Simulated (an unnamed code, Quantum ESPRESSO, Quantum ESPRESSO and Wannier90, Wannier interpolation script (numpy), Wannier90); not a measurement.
**AgAu: spin Hall conductivity from Wannier functions**

Wanted: a Wannier model of AgAu with spin–orbit coupling and its spin Hall conductivity.

Method: PBEsol, plane waves, spinors with spin–orbit coupling; Wannier interpolation, in Quantum ESPRESSO and Wannier90.

Most raw output is cut from this account.

## Step 1: The structure

It takes space group R-3m (No. 166, trigonal). The conventional cell has a = 2.915 Å, b = 2.915 Å, c = 14.192 Å, α = 90.00°, β = 90.00°, γ = 120.00°. Nearest to Ag lie 6 Au at 2.90 Å and 6 Ag at 2.92 Å. Au has 6 Ag at 2.90 Å and 6 Au at 2.92 Å nearest. Farther neighbours are not listed.

The cell is taken from the Materials Project. The cell comes from a database of computed structures and need not be a phase that has been made.

## Step 2: SCF on spinors

Without spin–orbit coupling the spin Hall conductivity of a non-magnetic crystal vanishes, so the run uses two-component states. It also sets the energy scale for the windows of the Wannier step.

The input, scf.in:

```
&control
  calculation = 'scf', prefix = 'w', outdir = './tmp', pseudo_dir = './pseudo'
/
&system
  ibrav = 0, nat = 2, ntyp = 2
  ecutwfc = 84
  occupations = 'smearing', smearing = 'fd', degauss = 0.003675
  nbnd = 55
  noncolin = .true., lspinorb = .true.
/
&electrons
  conv_thr = 1e-09, mixing_beta = 0.4, mixing_mode = 'plain', electron_maxstep = 100
/
CELL_PARAMETERS angstrom
 1.45758787 0.84153875 4.73064108
 -1.45758787 0.84153875 4.73064108
 0.00000000 -1.68307749 4.73064108
ATOMIC_SPECIES
 Ag 1.0 Ag.upf
 Au 1.0 Au.upf
ATOMIC_POSITIONS crystal
 Ag 0.00000000 0.00000000 0.00000000
 Au 0.50000000 0.50000000 0.50000000
K_POINTS automatic
 10 10 10 0 0 0
```

On the command line:

```console
$ OMP_NUM_THREADS=1 mpirun -n 2 pw.x -nk 2 -in scf.in > scf.out
```

Run time: 20 min. Hardware: 2 MPI ranks of Arm Neoverse N1, shared host.

This step gave:

| Property | Result |
| --- | --- |
| Fermi energy | 18.32 eV |

The run, held to time reversal, converged; its Fermi energy lies at 18.32 eV on this program's zero.

## Step 3: Reference path

A path that lies mostly off the mesh serves as the test of the interpolation.

The input, bands.in:

```
&control
  calculation = 'bands', prefix = 'w', outdir = './tmp', pseudo_dir = './pseudo', verbosity = 'low'
/
&system
  ibrav = 0, nat = 2, ntyp = 2
  ecutwfc = 84
  occupations = 'smearing', smearing = 'fd', degauss = 0.003675
  nbnd = 55
  noncolin = .true., lspinorb = .true.
/
&electrons
  conv_thr = 1e-09, mixing_beta = 0.4, mixing_mode = 'plain', electron_maxstep = 100, diago_full_acc = .true.
/
CELL_PARAMETERS angstrom
 1.45758787 0.84153875 4.73064108
 -1.45758787 0.84153875 4.73064108
 0.00000000 -1.68307749 4.73064108
ATOMIC_SPECIES
 Ag 1.0 Ag.upf
 Au 1.0 Au.upf
ATOMIC_POSITIONS crystal
 Ag 0.00000000 0.00000000 0.00000000
 Au 0.50000000 0.50000000 0.50000000
K_POINTS crystal_b
6
 0.00000000 0.00000000 0.00000000 10
 0.50000000 0.50000000 0.50000000 10
 0.81223651 0.18776349 0.50000000 10
 0.50000000 -0.18776349 0.18776349 10
 0.50000000 -0.00000000 -0.00000000 10
 0.00000000 0.00000000 0.00000000 10
```

On the command line:

```console
$ OMP_NUM_THREADS=1 mpirun -n 2 pw.x -nk 2 -in bands.in > bands.out
```

It took 5.1 min on 2 MPI ranks; 10 min of CPU time.

## Step 4: States on the Wannier mesh

This interface needs every point of a uniform mesh, without symmetry, and many empty states for the outer window.

The input, nscf.in:

```
&control
  calculation = 'nscf', prefix = 'w', outdir = './tmp', pseudo_dir = './pseudo', verbosity = 'low'
/
&system
  ibrav = 0, nat = 2, ntyp = 2
  ecutwfc = 84
  occupations = 'smearing', smearing = 'fd', degauss = 0.003675
  nbnd = 90
  noncolin = .true., lspinorb = .true.
  nosym = .true., noinv = .true.
/
&electrons
  conv_thr = 1e-09, mixing_beta = 0.4, mixing_mode = 'plain', electron_maxstep = 100, diago_full_acc = .true.
/
CELL_PARAMETERS angstrom
 1.45758787 0.84153875 4.73064108
 -1.45758787 0.84153875 4.73064108
 0.00000000 -1.68307749 4.73064108
ATOMIC_SPECIES
 Ag 1.0 Ag.upf
 Au 1.0 Au.upf
ATOMIC_POSITIONS crystal
 Ag 0.00000000 0.00000000 0.00000000
 Au 0.50000000 0.50000000 0.50000000
K_POINTS crystal
216
 0.0000000000 0.0000000000 0.0000000000 0.00462963
 0.0000000000 0.0000000000 0.1666666667 0.00462963
 0.0000000000 0.0000000000 0.3333333333 0.00462963
 ... (the rest of the uniform mesh)
```

On the command line:

```console
$ OMP_NUM_THREADS=1 mpirun -n 2 pw.x -nk 2 -in nscf.in > nscf.out
```

Run time: 42 min. Hardware: 2 MPI ranks.

## Step 5: Overlaps, projections and spin matrices

Overlaps between neighbouring points give spreads and the position operator; the spin matrices serve the spin current.

The input, pw2wan.in:

```
&inputpp
  outdir = './tmp', prefix = 'w', seedname = 'w'
  write_mmn = .true., write_amn = .true., write_spn = .true., spn_formatted = .true.
/
```

On the command line:

```console
$ OMP_NUM_THREADS=1 mpirun -n 2 pw2wannier90.x -in pw2wan.in > pw2wannier90.out
```

Run time: 7.1 min. Hardware: 2 MPI ranks; 14 min of CPU time.

## Step 6: Wannier90

The subspace is chosen for smoothness across the zone with the frozen states kept; with no localisation steps the functions are the projections of the trial orbitals on that subspace.

The input, w.win:

```
num_wann = 36
num_bands = 74
exclude_bands = 1-16
dis_win_max = 57.05
dis_froz_max = 21.32
dis_num_iter = 100
dis_conv_tol = 1e-7
dis_mix_ratio = 0.8
num_iter = 0
conv_tol = 1e-6
conv_window = 4
num_print_cycles = 50
guiding_centres = true
spinors = true
spn_formatted = true
write_u_matrices = true
begin projections
f=0.000000,0.000000,0.000000:s;p;d
f=0.500000,0.500000,0.500000:s;p;d
end projections
begin unit_cell_cart
ang
 1.45758787 0.84153875 4.73064108
 -1.45758787 0.84153875 4.73064108
 0.00000000 -1.68307749 4.73064108
end unit_cell_cart
begin atoms_frac
Ag 0.00000000 0.00000000 0.00000000
Au 0.50000000 0.50000000 0.50000000
end atoms_frac
mp_grid = 6 6 6
begin kpoints
 0.0000000000 0.0000000000 0.0000000000
 0.0000000000 0.0000000000 0.1666666667
 0.0000000000 0.0000000000 0.3333333333
 ... (the rest of the uniform mesh)
end kpoints
```

On the command line:

```console
$ OMP_NUM_THREADS=1 mpirun -n 2 wannier90.x w > wannier90.out
```

This step gave:

* gauge-invariant spread: 26.90 Å²
* diagonal spread: 9.28e-4 Å²
* off-diagonal spread: 19.88 Å²
* total spread: 46.78 Å²

## Step 7: Check of the interpolation

Before any sum the model is held against the path.

The input, w.win:

```
(the same file with)
geninterp = true
```

On the command line:

```console
$ OMP_NUM_THREADS=1 postw90.x w > geninterp.out
```

Wannier model against the run's bands. Electronic bands along the path, in eV, zero at the Fermi level; # counts the bands kept:

| point | #17 | #18 | #19 | #20 | #21 | #22 | #23 | #24 |
| --- | --- | --- | --- | --- | --- | --- | --- | --- |
| Γ | -3.13 | -3.13 | -2.49 | -2.49 | -1.92 | -1.92 | -0.66 | -0.66 |
| halfway | -3.26 | -3.26 | -3.06 | -3.06 | -2.41 | -2.41 | -2.13 | -2.13 |
| T | -3.58 | -3.58 | -3.36 | -3.36 | -2.94 | -2.94 | -2.39 | -2.39 |
| halfway | -3.21 | -3.21 | -2.66 | -2.66 | -1.88 | -1.88 | -1.26 | -1.26 |
| H2 | -2.63 | -2.63 | -2.18 | -2.18 | 2.81 | 2.81 | 3.77 | 3.77 |
| halfway | -2.66 | -2.66 | -2.23 | -2.23 | 2.63 | 2.63 | 3.74 | 3.74 |
| H0 | -2.63 | -2.63 | -2.18 | -2.18 | 2.81 | 2.81 | 3.77 | 3.77 |
| halfway | -2.60 | -2.60 | -2.41 | -2.41 | 1.59 | 1.59 | 2.03 | 2.03 |
| L | -2.79 | -2.79 | -1.73 | -1.73 | 0.68 | 0.68 | 1.21 | 1.21 |
| halfway | -3.36 | -3.36 | -2.83 | -2.83 | -2.39 | -2.39 | 2.10 | 2.10 |
| Γ | -3.13 | -3.13 | -2.49 | -2.49 | -1.92 | -1.92 | -0.66 | -0.66 |

The same for DFT:

| point | #17 | #18 | #19 | #20 | #21 | #22 | #23 | #24 |
| --- | --- | --- | --- | --- | --- | --- | --- | --- |
| Γ | -3.13 | -3.13 | -2.49 | -2.49 | -1.92 | -1.92 | -0.66 | -0.66 |
| T | -3.58 | -3.58 | -3.36 | -3.36 | -2.94 | -2.94 | -2.39 | -2.39 |
| H2 | -2.63 | -2.63 | -2.18 | -2.18 | 2.76 | 2.76 | 3.45 | 3.45 |
| H0 | -2.63 | -2.63 | -2.18 | -2.18 | 2.76 | 2.76 | 3.45 | 3.45 |
| L | -2.79 | -2.79 | -1.73 | -1.73 | 0.68 | 0.68 | 1.21 | 1.21 |
| Γ | -3.13 | -3.13 | -2.49 | -2.49 | -1.92 | -1.92 | -0.66 | -0.66 |

This step gave:

```yaml
miss_along_the_path_near_the_fermi_energy_r_m_s: 0.0226 eV
miss_along_the_path_near_the_fermi_energy_largest: 0.0561 eV
```

## Step 8: Berry-phase sums

The spin Berry curvature peaks sharply where spin–orbit coupling splits states near the Fermi energy, so the sum is repeated on finer meshes, and a temperature smooths the occupation step.

A script takes Wannier90's subspace and gauge as they are, with no iterations of its own, and reads the exact spin matrices. Pairs of states closer than 0.02 eV are damped in the spin and orbital sums (the key broadening serves the optics alone). Meshes are rounded to multiples of the Wannier mesh, and the results are averaged over the point group, which imposes its zeros and equalities. 

The input, berry.in:

```
seed = w
model = wannier90
reduce_mesh = true
fermi_energy = 18.31722
temperature = 100
threads = 2
electrons = 22
meshes = 18 18 18  36 36 36  48 48 48
outer_window = 9.29 57.05
frozen_window = 9.29 21.32
broadening = 0.1
```

On the command line:

```console
$ python berry.py berry.in
```

Wall time 94 s (2 threads); peak memory 0.74 GiB.

Counting electrons on the dense mesh moves the Fermi energy by +64 meV from the typed one; the mesh and smearing of the self-consistent run and the miss of the model all enter. All sums of the script use the moved value.

The model follows the run's bands within 1.5 eV of the Fermi energy to 23 meV r.m.s. and 56 meV at worst, inside the 50 and 400 meV that were set as limits.

On the meshes from coarse to fine the spin Hall component z:xy at 100 K reads 231, 230 and 231 (hbar/e) S/cm. The last step changes it by under 1 %, so at the Fermi energy the sum has settled for this model.

T = 100 K, mesh [48, 48, 48]. Spin Hall conductivity against shift of the Fermi energy, zero at the neutral filling; values in (hbar/e) S/cm:

| shift of the Fermi energy (eV) | z:xy | x:yz | y:zx |
| --- | --- | --- | --- |
| -1.50 | 1018 | 396 | 385 |
| -1.35 | 800 | 375 | 375 |
| -1.20 | 668 | 356 | 360 |
| -1.05 | 559 | 339 | 344 |
| -0.95 | 504 | 329 | 334 |
| -0.80 | 430 | 314 | 319 |
| -0.65 | 370 | 300 | 304 |
| -0.50 | 325 | 285 | 288 |
| -0.35 | 287 | 272 | 275 |
| -0.20 | 258 | 258 | 260 |
| -0.05 | 238 | 245 | 246 |
| 0.00 | 231 | 242 | 242 |
| 0.05 | 226 | 236 | 236 |
| 0.20 | 217 | 222 | 222 |
| 0.35 | 221 | 204 | 200 |
| 0.50 | 242 | 184 | 177 |
| 0.65 | 277 | 163 | 154 |
| 0.80 | 352 | 135 | 121 |
| 0.95 | 407 | 128 | 112 |
| 1.05 | 491 | 127 | 106 |
| 1.20 | 526 | 152 | 129 |
| 1.35 | 624 | 192 | 163 |
| 1.50 | 537 | 222 | 197 |

## Step 9: Spin Hall conductivity by postw90

postw90 gives one component by its own formula, as a check of size and sign.

The input, w.win:

```
(the same file with)
berry = true
berry_task = shc
shc_method = qiao
berry_kmesh = 13 13 13
shc_alpha = 2
shc_beta = 3
shc_gamma = 1
kubo_adpt_smr = false
kubo_smr_fixed_en_width = 0.1
fermi_energy_min = 17.3172
fermi_energy_max = 19.3172
fermi_energy_step = 0.1
```

On the command line:

```console
$ OMP_NUM_THREADS=1 mpirun -n 2 postw90.x w > shc.out
```

T = 0 K, mesh [13, 13, 13]. The spin Hall conductivity, x:yz by shift of the Fermi energy, zero at the Fermi energy typed for the model:

| shift of the Fermi energy (eV) | spin Hall conductivity, x:yz ((hbar/e) S/cm) |
| --- | --- |
| -1.000 | 310 |
| -0.900 | 305 |
| -0.800 | 285 |
| -0.700 | 271 |
| -0.600 | 235 |
| -0.500 | 216 |
| -0.400 | 196 |
| -0.300 | 206 |
| -0.200 | 202 |
| -0.100 | 223 |
| 0.000 | 214 |
| 0.100 | 210 |
| 0.200 | 202 |
| 0.300 | 202 |
| 0.400 | 193 |
| 0.500 | 128 |
| 0.600 | 118 |
| 0.700 | 78 |
| 0.800 | 76.7 |
| 0.900 | 35.8 |
| 1.000 | -47.5 |

The scan is centred on the Fermi energy typed for the model. At zero temperature and on this coarse mesh it is a rough check: at zero shift it gives 214, and the dense sum at 100 K gave 242 for this component, at a Fermi energy moved by +64 meV. The two also damp close pairs of states differently (0.1 and 0.02 eV), which matters where spin–orbit splittings are that small.

## Step 10: Size in conductance quanta

The volume an atom is 17.41 Å³, and its cube root, d = 2.59 Å, serves as a length scale. One conductance quantum over that length gives (e²/h)/d = 3.874×10⁻⁵ S / 2.59×10⁻⁸ cm = 1496 S/cm. The computed 231 (ħ/e) × S/cm is 0.15 of that. For a sample with a resistivity of 50 μΩ cm (σ = 2×10⁴ S/cm, a value assumed for the example) the spin Hall angle, θ = (2e/ħ) σ_s/σ, would be 2 × 231/20000 = 2.3 %; authors who leave out the factor 2 quote half of that.

## Step 11: Results

```yaml
spin_hall_conductivity_z_xy_spin_current_field_at_100_k: 231 (hbar/e) S/cm
wannier_functions: 36, miss along the path 23 meV r.m.s. near the Fermi energy
```

What this shows: The spin Hall conductivity z:xy is 231 (hbar/e) S/cm. Along the transition series the intrinsic spin Hall conductivity tends to be negative up to about seven s and d electrons an atom and positive beyond, following the sign of L·S. This crystal has 11, and its sign follows the trend. Only the intrinsic part is computed; wherever there are carriers, scattering adds side-jump and skew parts of either sign. The cell comes from a database of computed structures and need not be a phase that has been made.

[Logs and program files are shortened in this print: banners, set-up blocks, solver, clock and traceback lines can be left out without a mark of their own.]

[Logs are printed without paths, hosts, clocks, repeated set-up lines and the standing remarks that a program may print on its own settings, such as how far it seeks lower states.]

[Hosts, paths, dates, database ids (printed as entryN), source tags and the programs' standing remarks are cut or masked in the printed files.]

[Where a cell is said to come from a database of computed structures, the database is the Materials Project.]

[Lattice constants of own cells that a recipe calls measured were typed without a cited source.]

[This study's Quantum ESPRESSO runs used version 7.5.]
